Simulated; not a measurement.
# Bands by layer and vacuum level of the (100) face of CsCl-type ScCd (slab Sc3Cd2), part 4 of 4

Aim: the bands that angle-resolved photoemission would see on the (100) face of CsCl-type ScCd (slab Sc3Cd2), and the vacuum level.

DFT, PBEsol, plane-wave PAW, default files, scalar-relativistic (the session's first sound run).

So far. Step 5 (With spin–orbit coupling): Of the bands kept, 4 cross the Fermi level on this path (spinor bands, one electron each). Step 6 (A slab without images along the normal): The work function move by 0.00 eV at most against the base run, so this change doesn't matter for them.

## (7) Constant-energy maps (continued)

A(k, E = -0.50 eV), top over kx and ky. Zero: Fermi level; centre [0, 0, 0]; axes [1, 0, 0], [0, 1, 0].

Values in eV⁻¹, 12 rows by 16 columns, each cell a mean:
```
0.20 0.16 0.17 0.39 1.14 1.08 0.48 0.41 0.41 0.48 1.08 1.14 0.39 0.17 0.16 0.20
0.18 0.12 0.13 0.44 1.34 1.07 0.56 0.72 0.72 0.56 1.07 1.34 0.44 0.13 0.12 0.18
0.33 0.37 0.36 0.51 1.19 1.13 0.53 0.41 0.41 0.53 1.13 1.19 0.51 0.36 0.37 0.33
1.15 1.35 1.32 1.24 1.54 1.41 0.94 0.58 0.58 0.94 1.41 1.54 1.24 1.32 1.35 1.15
0.73 0.69 0.72 0.80 1.19 1.05 0.48 0.38 0.38 0.48 1.05 1.19 0.80 0.72 0.69 0.73
0.36 0.59 0.72 0.37 0.57 0.53 0.29 0.27 0.27 0.29 0.53 0.57 0.37 0.72 0.59 0.36
0.36 0.59 0.72 0.37 0.57 0.53 0.29 0.27 0.27 0.29 0.53 0.57 0.37 0.72 0.59 0.36
0.73 0.69 0.72 0.80 1.19 1.05 0.48 0.38 0.38 0.48 1.05 1.19 0.80 0.72 0.69 0.73
1.15 1.35 1.32 1.24 1.54 1.41 0.94 0.58 0.58 0.94 1.41 1.54 1.24 1.32 1.35 1.15
0.33 0.37 0.36 0.51 1.19 1.13 0.53 0.41 0.41 0.53 1.13 1.19 0.51 0.36 0.37 0.33
0.18 0.12 0.13 0.44 1.34 1.07 0.56 0.72 0.72 0.56 1.07 1.34 0.44 0.13 0.12 0.18
0.20 0.16 0.17 0.39 1.14 1.08 0.48 0.41 0.41 0.48 1.08 1.14 0.39 0.17 0.16 0.20
```
Columns: kx (Å⁻¹) from -1.10 to 1.10; rows upwards: ky (Å⁻¹) from -1.10 to 1.10.

In the map at +0.00 eV the intensity peaks 0.00 Å⁻¹ from the map's centre (the map runs past the first zone), and 24 % of the points pass 30 % of that peak; the grid step of 0.14 Å⁻¹ is coarse against sharp contours.

## (8) Spin texture

This step: DFT, PBEsol, plane-wave PAW, default files, with spin-orbit coupling.

Spinor states on a small grid round the zone centre. With an inversion centre and no moments every level is a pair of opposite spins, so no net spin is expected.

Contents of input.yaml:

```yaml
crystal:
  lattice:
    - [3.52625559, 0.0, 0.0]
    - [0.0, 3.52625559, 0.0]
    - [0.0, 0.0, 20.05251118]
  atoms:
    - { symbol: Sc, position: [0.5, 0.5, 0.6640028661] }
    - { symbol: Cd, position: [1.0, 1.0, 0.5868798898] }
    - { symbol: Sc, position: [0.5, 0.5, 0.5] }
    - { symbol: Cd, position: [1.0, 1.0, 0.4131201102] }
    - { symbol: Sc, position: [0.5, 0.5, 0.3359971339] }
kpoints:
  mp_grid: { grid: [10, 10, 1] }
  band_path:
    path:
      - [-0.0841832, -0.0841832, 0.0]
      - [-0.0631374, -0.0841832, 0.0]
      - [-0.0420916, -0.0841832, 0.0]
      - [-0.0210458, -0.0841832, 0.0]
      - [0.0, -0.0841832, 0.0]
      - [0.0210458, -0.0841832, 0.0]
      # [... 73 more points ...]
      - [0.0631374, 0.0841832, 0.0]
      - [0.0841832, 0.0841832, 0.0]
    npoints: 1
scf:
  occupations: { method: fermi_dirac, width: 0.05 }
  n_extra_bands: 16
hamiltonian:
  xc: pbesol
  pseudopotentials: { kind: paw_fr }
output:
  forces: true
  write_potential: true
  volumetric_format: []
  fatbands: true
magnetization:
  noncollinear: true
  spin_orbit: true
```

Command:

```console
$ dft run input.yaml --threads 4 --pin off --max-ram 8192MiB --backend cpu --events-out ev --progress --plain --runs-dir out
```

Numbers of over 12 decimals in the logs are rounded to 6 here.

The log of the run:

```text
[...]
Crystal: 5 atoms, lattice volume = 249.343 Å³
Basis set: ecut = 420 eV, 4847 PW (Γ), exchange–correlation on 48×48×270 points (8 copies of the dense FFT grid, shifted against one another)
Bands: 89, of which v1, the nominal top of the filled ones, is band 73 counted from 1 (72 counted from 0)
Symmetry: 16 space group operations + 16 with time reversal
[...]
k-points: 21 of 100
Projection manifold: j_resolved (fully-relativistic pseudo-atomic orbitals)
[...]
SCF iter   1: F=—  HF=-22708.836027 eV  |F-HF|=—  |Δ(HF+E_count)|=         —  Δρ=3.52e-2  dr2=1.82e1  dr2_m=0.00e0 (ungated)  ethr=3.10e-3  |M|=0.00e0 ∫|m|=0.00e0 μB  |m|>n=0.0e0 m-floor=0.0e0 τ_xc=0.0e0  β_m=1.00  ⟨swp⟩=9.5  Hψ=9882  notcnv=0  defer=15
[...]
SCF iter  11: F=-22706.757485 eV  HF=-22706.757485 eV  |F-HF|=4.31e-8  |Δ(HF+E_count)|=   8.73e-8  Δρ=2.93e-6  dr2=5.29e-8  dr2_m=0.00e0 (ungated)  ethr=1.37e-10  |M|=0.00e0 ∫|m|=0.00e0 μB  |m|>n=0.0e0 m-floor=0.0e0 τ_xc=0.0e0  ⟨swp⟩=16.4  Hψ=13348  notcnv=0
SCF 1 converged in 11 iterations: F = -22706.757485 eV  dr2 = 5.29e-8
[...]
SCF converged after 11 iterations
Magnetization: |M| = 0.0000 μB,  M = (+0.0000, +0.0000, +0.0000) μB
Absolute magnetization: 0.0000 μB (∫|m|)
  site 0: m = (+0.0000, +0.0000, +0.0000) μB, |m| = 0.0000 μB  (R = 1.21 Å)
  site 1: m = (+0.0000, +0.0000, +0.0000) μB, |m| = 0.0000 μB  (R = 1.21 Å)
  site 2: m = (+0.0000, +0.0000, +0.0000) μB, |m| = 0.0000 μB  (R = 1.25 Å)
  site 3: m = (+0.0000, +0.0000, +0.0000) μB, |m| = 0.0000 μB  (R = 1.21 Å)
  site 4: m = (+0.0000, +0.0000, +0.0000) μB, |m| = 0.0000 μB  (R = 1.21 Å)
Free energy (F): -22706.757485 eV
[...]
Internal energy: -22706.682767 eV  (E = F + TS)
E sigma→0 (E₀):  -22706.720126 eV
Entropy (-TS):   -0.074718 eV (-14.944 meV/atom)
Fermi energy:    3.750044 eV
[...]
--- Forces (eV/Å), atoms counted from 1 ---
  atom   1  Sc    -0.00000000    -0.00000000    -0.00441755
  atom   2  Cd     0.00000000     0.00000000     0.01129594
  atom   3  Sc     0.00000000     0.00000000     0.00000000
  atom   4  Cd     0.00000000    -0.00000000    -0.01129594
  atom   5  Sc    -0.00000000    -0.00000000     0.00441755
  max |Σ_I F_I| component: 5.50e-27 eV/Å
--- Band table (eV; the first three rows and the last of 21) ---
  k-point 0: bands = [... 69 lower, 3.6757, 3.7593, 3.7593, 3.7612, 3.7612, 3.8110, 3.8110, 3.8979, ... 12 higher]
  k-point 1: bands = [... 69 lower, 3.6967, 3.7406, 3.7406, 3.7727, 3.7727, 3.8097, 3.8097, 3.9145, ... 12 higher]
  k-point 2: bands = [... 69 lower, 3.3309, 3.6711, 3.6711, 3.7699, 3.7699, 3.8831, 3.8831, 3.9703, ... 12 higher]
  k-point 20: bands = [... 69 lower, 2.3513, 2.4838, 2.4838, 2.5298, 2.5298, 3.9493, 3.9493, 4.8438, ... 12 higher]
```

Wall time 3.3 min (4 threads of Arm Neoverse V2, shared host); peak memory 2.5 GiB.

Numbers from this step:

```yaml
free_energy: -22706.7575 eV
energy_at_zero_smearing: -22706.7201 eV
smearing_term_ts: 0.07472 eV
fermi_energy: 3.750 eV
work_function_upper_face: 3.153 eV
work_function_lower_face: 3.153 eV
```

The spin that the program lists for each member of a degenerate pair is arbitrary, and the pair's sum vanishes, so no texture is drawn.

## (9) What came out

| Property | Result |
| --- | --- |
| work function | 3.15 eV |
| states held at the top | 0.01 eV at Γ (49 % on each face); 0.01 eV at Γ (50 % on each face); 0.15 eV at Γ (48 % on each face); 0.36 eV at X (47 % on each face) |
| Sc 3d centre of the filled part above −10 eV, from the plotted curve, layer 1 | -1.39 eV |
| Sc 3d centre of the filled part above −10 eV, from the plotted curve, layer 3 | -1.79 eV |

In words: The Fermi level of the (100) face of CsCl-type ScCd (slab Sc3Cd2) lies 3.15 eV below the vacuum. 7 levels of weight over 0.3 between −3.0 and 1.3 eV at the labelled points keep to the outer layers (over 36 % in the top region, under 6 % in the middle), as surface states do (in so thin a slab a quantum-well level with a node in the middle can look the same); of these the nearest to the zero is at 0.01 eV (Γ). At 21.2 eV the valence spectrum has its highest listed peaks within 10.8 eV at 0.3 eV (Sc 3d), 1.0 eV (Sc 3d) and 8.7 eV (Cd 4d). At 1486.7 eV the valence spectrum has its highest listed peak within 13 eV at 8.7 eV (Cd 4d). The shell named is the one with most of the intensity, cross sections included, not always the one with most states there. With spin-orbit coupling on, the work function stays within 0.02 eV. With Coulomb interaction cut along the normal, the work function stays within 0.02 eV. The structure comes from a computed Materials Project entry, not from a measurement. Semilocal functionals put filled localised shells such as Cd 4d too near the top of the filled states. Small or evenly spaced maxima in the DOS and spectra can be ripples of the k-mesh or the slab's few quantum-well levels. The slab's own atoms span 6.6 Å, so bulk bands appear as a few quantum-well levels, and states of the two faces can mix.

[Logs are printed without paths, hosts, clocks, repeated set-up lines and the standing remarks that a program may print on its own settings, such as how far it seeks lower states.]

[Hosts, paths, dates, database ids (printed as entryN), source tags and the programs' standing remarks are cut or masked in the printed files.]

[Maps of the electrostatic potential energy from the program leave out the sawtooth potential of an applied field or a dipole correction, so their vacuum need not be flat; work functions include it.]
